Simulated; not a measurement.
# From PBEsol to G0W0: HfIN (layers cut from the bulk crystal), part 2 of 2

Aim: the quasiparticle gap of HfIN (layers cut from the bulk crystal), starting from PBEsol.

PBEsol, then G0W0 on it, plane waves, PAW. Known limits of the many-body steps: not at the basis limit; coarse mesh for a sheet; no spin-orbit coupling.

So far. Step 3 (Bands along the symmetry lines): The gap is indirect, with the least direct gap 1.23 eV higher.

## 4. One-shot GW

G0W0 replaces the xc potential by the self-energy, built once from these orbitals. Only a window of levels is corrected, while the sums run over the empty bands that the input names. This step takes PAW set soft_1 files.

This step: G0W0 on PBEsol, plane waves, PAW; PAW set soft_1.

input.yaml

```yaml
crystal:
  lattice:
    - [3.6411327964, 0.0, 0.0]
    - [-1.8205663982, 3.1533135003, 0.0]
    - [0.0, 0.0, 36.9]
  atoms:
    - { symbol: I, position: [0.6069530733, 0.3930469267, 0.406882821] }
    - { symbol: Hf, position: [0.27361974, 0.72638026, 0.4657295367] }
    - { symbol: "N", position: [0.9402864067, 0.0597135933, 0.4764556396] }
    - { symbol: "N", position: [0.27361974, 0.72638026, 0.5235443604] }
    - { symbol: Hf, position: [0.9402864067, 0.0597135933, 0.5342704633] }
    - { symbol: I, position: [0.6069530733, 0.3930469267, 0.593117179] }
  periodic: [true, true, false]
kpoints:
  mp_grid: { grid: [6, 6, 1] }
hamiltonian:
  xc: pbesol
  pseudopotentials: { kind: paw, paw: { folder: soft_1 }, xc_functional: pbe }
scf:
  occupations: { method: fixed }
  convergence: { dr2_threshold: 1.0e-10 }
gw:
  n_empty_bands: 504
  ecut_chi: 65.0
  qp_bands: [v2, c2]
  qp_kpoints: band_edges
  screening: { model: contour_deformation }
```

The run is started by

```console
> dft run input.yaml --threads 2 --pin off --max-ram 92160MiB --backend cuda --events-out ev --progress --plain --runs-dir out --devices 1 --max-vram 13GiB
```

Numbers of over 12 decimals in the logs are rounded to 6 here.

Log:

```text
GPUs: using 1 of 1 available (devices: 1).
[...]
GPU FFT provider: cuFFT
GPU libraries: cuBLAS 13.8.2, cuFFT 12.4.0, cuSOLVER 12.3.4
Crystal: 6 atoms, lattice volume = 423.672 Å³
Basis set: ecut = 420 eV, 8163 PW (Γ)
Bands: 58, of which v1, the nominal top of the filled ones, is band 48 counted from 1 (47 counted from 0)
Symmetry: 12 space group operations
[...]
k-points: 7 of 36
[...]
GPU buffer pool allocated for 156250 grid points (all kernels)
[...]
SCF iter   1: F=—  HF=-46834.779045 eV  |F-HF|=—  |Δ(HF+E_count)|=         —  Δρ=6.36e-2  dr2=2.77e1  ethr=3.10e-3  ⟨swp⟩=6.3  Hψ=1703  notcnv=0  defer=54
[...]
SCF iter  15: F=-46828.132806 eV  HF=-46828.132806 eV  |F-HF|=8.73e-10  |Δ(HF+E_count)|=  8.73e-11  Δρ=2.60e-8  dr2=1.15e-11  ethr=1.00e-12  ⟨swp⟩=2.0  Hψ=756  notcnv=0
SCF 1 converged in 15 iterations: F = -46828.132806 eV  dr2 = 1.15e-11
[...]
the band table was solved once the SCF had ended and its energy, with any forces and stress, was formed, with the checks that follow a solve (2184 applications of the Hamiltonian). They found nothing against the state; the energy, forces and stress were not computed again (output.eigenvalues in the input reference)
[...]
G₀W₀ screening: q 1/7
[... further progress lines ...]
SCF converged after 15 iterations
Free energy (F): -46828.132806 eV
[...]
Internal energy: -46828.132806 eV  (E = F + TS)
E sigma→0 (E₀):  -46828.132806 eV
Fermi energy:    -4.912079 eV
[...]
--- Band table (eV; the first three rows and the last of 7) ---
  k-point 0: bands = [... 44 lower, -5.0645, -5.0645, -4.9121, -4.9121, -2.8012, -2.7280, -2.7280, -1.5989 (-1.5989°), ... 6 higher]
  k-point 1: bands = [... 44 lower, -6.5985, -5.6846, -5.6311, -5.3574, -2.5662, -2.4348, -1.9229, -1.2076 (-1.2076°), ... 6 higher]
  k-point 2: bands = [... 44 lower, -7.3322, -6.3527, -6.3358, -6.0690, -2.2284, -2.1818, -1.7970, -1.1926, ... 6 higher]
  k-point 6: bands = [... 44 lower, -8.0793, -7.2516, -7.2516, -6.2042, -4.0276, -2.7020, -1.4468, -1.4468, ... 6 higher]
  ° read free of the cell's end (the report's vacuum.weakly_bound_levels)
--- G₀W₀: contour deformation, 7 samples at zero and on the imaginary axis and 2 off it, 36 q-points, 504 empty bands' worth ---
  eigenvalues of the whole cell's RPA ε∞ on this k-mesh (on a slab, of 1 + 4πα/V) = 1.2314, 2.8401, 2.8401; static W/v taken at q = 0 is 0.516680
  gw.qp_kpoints: band_edges: 6 of 7 stored k-points solved, in 1 pass; an edge of the gap read off the rows below is read off those points alone
    valence top: of the k-points left out ik 4 came nearest to being solved in a further pass, in band 48 (counted from 1, as in the quasiparticle table): it holds the edge there only if its correction is more favourable than any solved in that band by at least 0.656 eV; those differ by 0.444 eV
    conduction bottom: of the k-points left out ik 4 came nearest to being solved in a further pass, in band 49 (counted from 1, as in the quasiparticle table): it holds the edge there only if its correction is more favourable than any solved in that band by at least 1.117 eV; those differ by 0.375 eV
    ik  band        ε_KS         Σx   Σc(E_QP)       V_xc       Z   E_QP_lin       E_QP  E_QP is
     0    47     -4.9121   -18.5211     1.5578   -16.4142  0.7875    -5.4659    -5.4613  root
     0    48     -4.9121   -18.5211     1.5578   -16.4142  0.7875    -5.4659    -5.4613  root
     0    49     -2.8012    -8.2619    -3.8164   -12.7103  0.8041    -2.1634    -2.1692  root
     0    50     -2.7280   -11.1423    -4.5117   -16.6704  0.7828    -1.6921    -1.7117  root
     1    47     -5.6311   -17.7706     1.4589   -15.7345  0.7827    -6.2142    -6.2083  root
     1    48     -5.3574   -18.2511     1.6081   -16.0794  0.7836    -5.9263    -5.9210  root
     1    49     -2.5662   -11.0025    -4.2282   -16.2143  0.7847    -1.5648    -1.5826  root
     1    50     -2.4348   -11.7148    -4.3575   -17.0745  0.7800    -1.4130    -1.4327  root
     2    47     -6.3358   -17.6487     1.7287   -15.2673  0.7747    -6.9968    -6.9884  root
     2    48     -6.0690   -18.2395     1.8503   -15.7958  0.7759    -6.6693    -6.6624  root
     2    49     -2.2284   -10.9531    -4.1882   -16.1487  0.7801    -1.2004    -1.2211  root
     2    50     -2.1818   -11.8385    -4.4266   -17.2973  0.7769    -1.1265    -1.1495  root
     3    47     -6.5352   -17.8621     1.9292   -15.2520  0.7719    -7.2257    -7.2160  root
     3    48     -6.4276   -18.6971     2.0518   -16.1022  0.7697    -6.9762    -6.9706  root
     3    49     -2.9445   -10.1964    -4.0907   -15.2297  0.7871    -1.9860    -2.0019  root
     3    50     -2.0217   -11.8231    -4.6561   -17.5471  0.7718    -0.9258    -0.9538  root
     5    47     -6.8242   -20.1776     2.7210   -17.1006  0.7582    -7.1829    -7.1803  root
     5    48     -6.4365   -20.7556     2.7248   -17.7679  0.7611    -6.7006    -6.6994  root
     5    49     -3.4003   -11.0779    -3.9476   -16.0052  0.7870    -2.4043    -2.4207  root
     5    50     -2.1504   -10.9211    -4.3586   -16.2636  0.7805    -1.1451    -1.1665  root
     6    47     -7.2516   -19.9645     2.9337   -16.6283  0.7494    -7.6579    -7.6541  root
     6    48     -6.2042   -21.8258     2.9989   -18.6778  0.7600    -6.3536    -6.3533  root
     6    49     -4.0276   -11.4397    -3.6195   -15.9962  0.7905    -3.0775    -3.0905  root
     6    50     -2.7020   -10.6145    -4.3765   -15.9526  0.7864    -1.7217    -1.7405  root
```

Run time: 58 s. Hardware: 1 × NVIDIA H100 80GB HBM3 (shared by 6 runs) with 2 threads of AMD EPYC 7R13 (Zen 3), shared host; peak memory 2.1 GiB; 68 s of CPU time.

Numbers from this step:

```
bands summed                                 : 552
plane waves in the screening matrix          : 547
q-points in the mesh                         : 36
G0W0 gap on the mesh                         : 2.371 eV
k of the valence top                         : 0, 0, 0
k of the conduction bottom                   : 0.3333, 0.3333, 0
starting gap on the mesh                     : 0.8845 eV
Z at the valence top                         : 0.7875
Z at the conduction bottom                   : 0.7905
least direct G0W0 gap on the computed points : 3.263 eV
```

The gap on the mesh goes from 0.88 eV to 2.37 eV, a correction of +1.49 eV. Between the two edge states, bare exchange in place of the xc potential would open the gap by 6.66 eV, and correlation takes back 5.18 eV.

Limits: finite bands, cutoff and mesh; coarse mesh for a sheet; no spin-orbit coupling. v1 is the top filled band, c1 the lowest empty one. The levels before and after the correction (eV, zero at the valence-band top of each column):

```tsv
	conduction bottom	valence top
Kohn-Sham	0.88	0.00
G0W0	2.37	0.00
```

```tsv
	level	occupation	energy (eV)
Kohn-Sham	Γ v2-v1	2	0.000
Kohn-Sham	Γ c1	0	2.111
Kohn-Sham	Γ c2	0	2.184
Kohn-Sham	(0.333 0.333 0) v2	2	-2.339
Kohn-Sham	(0.333 0.333 0) v1	2	-1.292
Kohn-Sham	(0.333 0.333 0) c1	0	0.884
Kohn-Sham	(0.333 0.333 0) c2	0	2.210
G0W0	Γ v2-v1	2	0.000
G0W0	Γ c1	0	3.292
G0W0	Γ c2	0	3.750
G0W0	(0.333 0.333 0) v2	2	-2.193
G0W0	(0.333 0.333 0) v1	2	-0.892
G0W0	(0.333 0.333 0) c1	0	2.371
G0W0	(0.333 0.333 0) c2	0	3.721
```

The parts of the quasiparticle energy at the two band edges (eV; QP = start + Σx + Σc − Vxc):

```tsv
run	edge	start	Σx	Σc	Vxc	Z	QP
G0W0	valence top	-4.91	-18.52	1.56	-16.41	0.79	-5.46
G0W0	conduction bottom	-4.03	-11.44	-3.62	-16.00	0.79	-3.09
```

## 5. What spin-orbit coupling does to the gap

Spin-orbit coupling can split or shift the edges; a non-collinear run measures by how much.

This step: DFT, PBEsol with spin-orbit coupling, plane waves, PAW; PAW set soft_1.

Edit input.yaml of step 4 so:

```diff
@@ -15,13 +15,21 @@
   mp_grid: { grid: [6, 6, 1] }
+  band_path:
+    path: [[0.0, 0.0, 0.0], [0.5, 0.0, 0.0], [0.3333333333, 0.3333333333, 0.0]]
+    npoints: 1
 hamiltonian:
   xc: pbesol
-  pseudopotentials: { kind: paw, paw: { folder: soft_1 }, xc_functional: pbe }
+  pseudopotentials: { kind: paw_fr, paw: { folder: soft_1 }, xc_functional: pbe }
 scf:
-  occupations: { method: fixed }
-  convergence: { dr2_threshold: 1.0e-10 }
-gw:
-  n_empty_bands: 504
-  ecut_chi: 65.0
-  qp_bands: [v2, c2]
-  qp_kpoints: band_edges
-  screening: { model: contour_deformation }
+  occupations: { method: fermi_dirac, width: 0.02 }
+  n_extra_bands: 12
+magnetization:
+  noncollinear: true
+  spin_orbit: true
+output:
+  eigenvalues: true
+  forces: true
+  stress: true
+  write_density: true
+  write_potential: true
+  elf: true
+  volumetric_format: npy
```

Log:

```text
[...]
GPUs: using 1 of 1 available (devices: 1).
[...]
non-collinear run that drives no moment, with spin-orbit: no starting moment large enough to seed its density (crystal.atoms[].spin), no starting occupations that ask for one, no magnetisation constraint and no magnetic field, so the semilocal B_xc is pinned to zero
[...]
GPU FFT provider: cuFFT
GPU libraries: cuBLAS 13.8.2, cuFFT 12.4.0, cuSOLVER 12.3.4
Crystal: 6 atoms, lattice volume = 423.672 Å³
Basis set: ecut = 420 eV, 8163 PW (Γ), exchange–correlation on 50×50×500 points (8 copies of the dense FFT grid, shifted against one another)
Bands: 108, of which v1, the nominal top of the filled ones, is band 96 counted from 1 (95 counted from 0)
Symmetry: 12 space group operations + 12 with time reversal
[...]
k-points: 7 of 36
Projection manifold: j_resolved (fully-relativistic pseudo-atomic orbitals)
[...]
GPU buffer pool allocated for 156250 grid points (all kernels)
[...]
SCF iter   1: F=—  HF=-46877.263195 eV  |F-HF|=—  |Δ(HF+E_count)|=         —  Δρ=6.34e-2  dr2=2.90e1  dr2_m=0.00e0 (ungated)  ethr=3.10e-3  |M|=0.00e0 ∫|m|=0.00e0 μB  |m|>n=0.0e0 m-floor=0.0e0 τ_xc=0.0e0  β_m=0.30  ⟨swp⟩=11.0  Hψ=2532  notcnv=0  defer=4
[...]
spin=Noncollinear: Resta preconditioning applied to the charge; magnetization (m_x, m_y, m_z) channels mix plain (no charge-response kernel on spin).
[...]
site 1: m = (+0.0000, +0.0000, +0.0000) μB, |m| = 0.0000 μB  (R = 0.88 Å)
  site 2: m = (+0.0000, +0.0000, +0.0000) μB, |m| = 0.0000 μB  (R = 0.88 Å)
  site 3: m = (+0.0000, +0.0000, +0.0000) μB, |m| = 0.0000 μB  (R = 0.88 Å)
  site 4: m = (+0.0000, +0.0000, +0.0000) μB, |m| = 0.0000 μB  (R = 0.88 Å)
  site 5: m = (+0.0000, +0.0000, +0.0000) μB, |m| = 0.0000 μB  (R = 1.25 Å)
Free energy (F): -46870.514971 eV
[...]
Internal energy: -46870.514971 eV  (E = F + TS)
E sigma→0 (E₀):  -46870.514971 eV
Entropy (-TS):   -0.000000 eV (-0.000 meV/atom)
Fermi energy:    -4.259341 eV
[...]
--- Forces (eV/Å), atoms counted from 1 ---
  atom   1  I     -0.00000000     0.00000000    -0.11615989
  atom   2  Hf    -0.00000000     0.00000000    -0.01765527
  atom   3  N      0.00000000    -0.00000000    -0.00952026
  atom   4  N      0.00000000     0.00000000     0.00952026
  atom   5  Hf     0.00000000    -0.00000000     0.01765527
  atom   6  I     -0.00000000    -0.00000000     0.11615989
  max |Σ_I F_I| component: 1.39e-17 eV/Å
--- 2D stress c σ (N/m, compression-positive) ---
        2.091964       0.000000       0.000000
        0.000000       2.091964       0.000000
        0.000000       0.000000       0.000000
  P = ½ c Tr σ = 2.0920 N/m
--- Band table (eV; the first three rows and the last of 7) ---
  k-point 0: bands = [... 92 lower, -4.6675, -4.6675, -4.4871, -4.4871, -2.8595, -2.8595, -2.6662, -2.6662, ... 8 higher]
  k-point 1: bands = [... 92 lower, -5.4947, -5.4947, -5.2009, -5.2009, -2.5475, -2.5475, -2.4205, -2.4205, ... 8 higher]
  k-point 2: bands = [... 92 lower, -6.2300, -6.2300, -5.9267, -5.9267, -2.2643, -2.2643, -2.1230, -2.1230, ... 8 higher]
  k-point 6: bands = [... 92 lower, -7.1134, -7.1134, -6.1741, -6.1741, -4.0177, -4.0177, -2.6620, -2.6620, ... 8 higher]
  ° read free of the cell's end (the report's vacuum.weakly_bound_levels)
[key lines of the parts left out:]
SCF converged after 11 iterations
Magnetization: |M| = 0.0000 μB,  M = (+0.0000, +0.0000, +0.0000) μB
```

It took 16 s on 1 × NVIDIA H100 80GB HBM3 (shared by 6 runs) with 2 threads; peak memory 1.4 GiB; 13 s of CPU time.

Numbers from this step:

- gap: 0.4694 eV
- valence top at: Γ
- conduction bottom at: K
- least direct gap: 1.628 eV
- cell height: 36.9 Å
- thickness between outer atoms: 6.872 Å
- ionisation potential (top face): 4.487 eV
- electron affinity (top face): 4.018 eV

The gap stands −0.42 eV against PBEsol.

With spin-orbit coupling the PBEsol gap goes from 0.884 eV to 0.469 eV, a change of −0.415 eV, read at the same corners and edge points and on the mesh. Added to the G0W0 gap, 2.371 eV, it gives 1.956 eV.

## 6. Summary of results

| Property | Result |
| --- | --- |
| PBEsol gap | 0.88 eV, indirect |
| G0W0 gap on the mesh | 2.37 eV, from k = Γ to k = (0.333, 0.333, 0.000) |
| with the spin-orbit change | 1.96 eV |
| GW settings | 6×6×1 mesh, 504 empty bands, screening to 65 eV, PAW set soft_1 files |
| known limits | not at the basis limit; coarse mesh for a sheet |

G0W0 changes the gap by +1.49 eV, from 0.88 eV to 2.37 eV on the mesh: the valence edge shifts by −0.55 eV and the conduction edge by +0.94 eV on the run's own scale; in a sheet such absolute shifts are far from their band limit. Z is 0.79 and 0.79 at the edges, as usual for well-defined quasiparticles. The GW step took 58 s, about 4.0 times the 14 s of the PBEsol step. The run is at finite bands, cutoff and mesh; with a second rung (255 bands and 36 eV gave 2.27 eV, 552 bands and 65 eV 2.37 eV), a line in one over the bands estimates the limit at 2.46 eV on this mesh. The mesh in the plane is coarse for a sheet; gap and any exciton binding can still move on denser ones.

[Paths, hosts, dates, memory and timing lines, banners, echoed tables and standing remarks are left out of the program output.]

[Logs are printed without paths, hosts, clocks, repeated set-up lines and the standing remarks that a program may print on its own settings, such as how far it seeks lower states.]

[Runs of the session that timed out or met a known fault of the program may be left out.]

[Cells called generated may have been cut or substituted from an entry of the Crystallography Open Database or the Materials Project.]

[Hosts, paths, dates, database ids (printed as entryN), source tags and the programs' standing remarks are cut or masked in the printed files.]
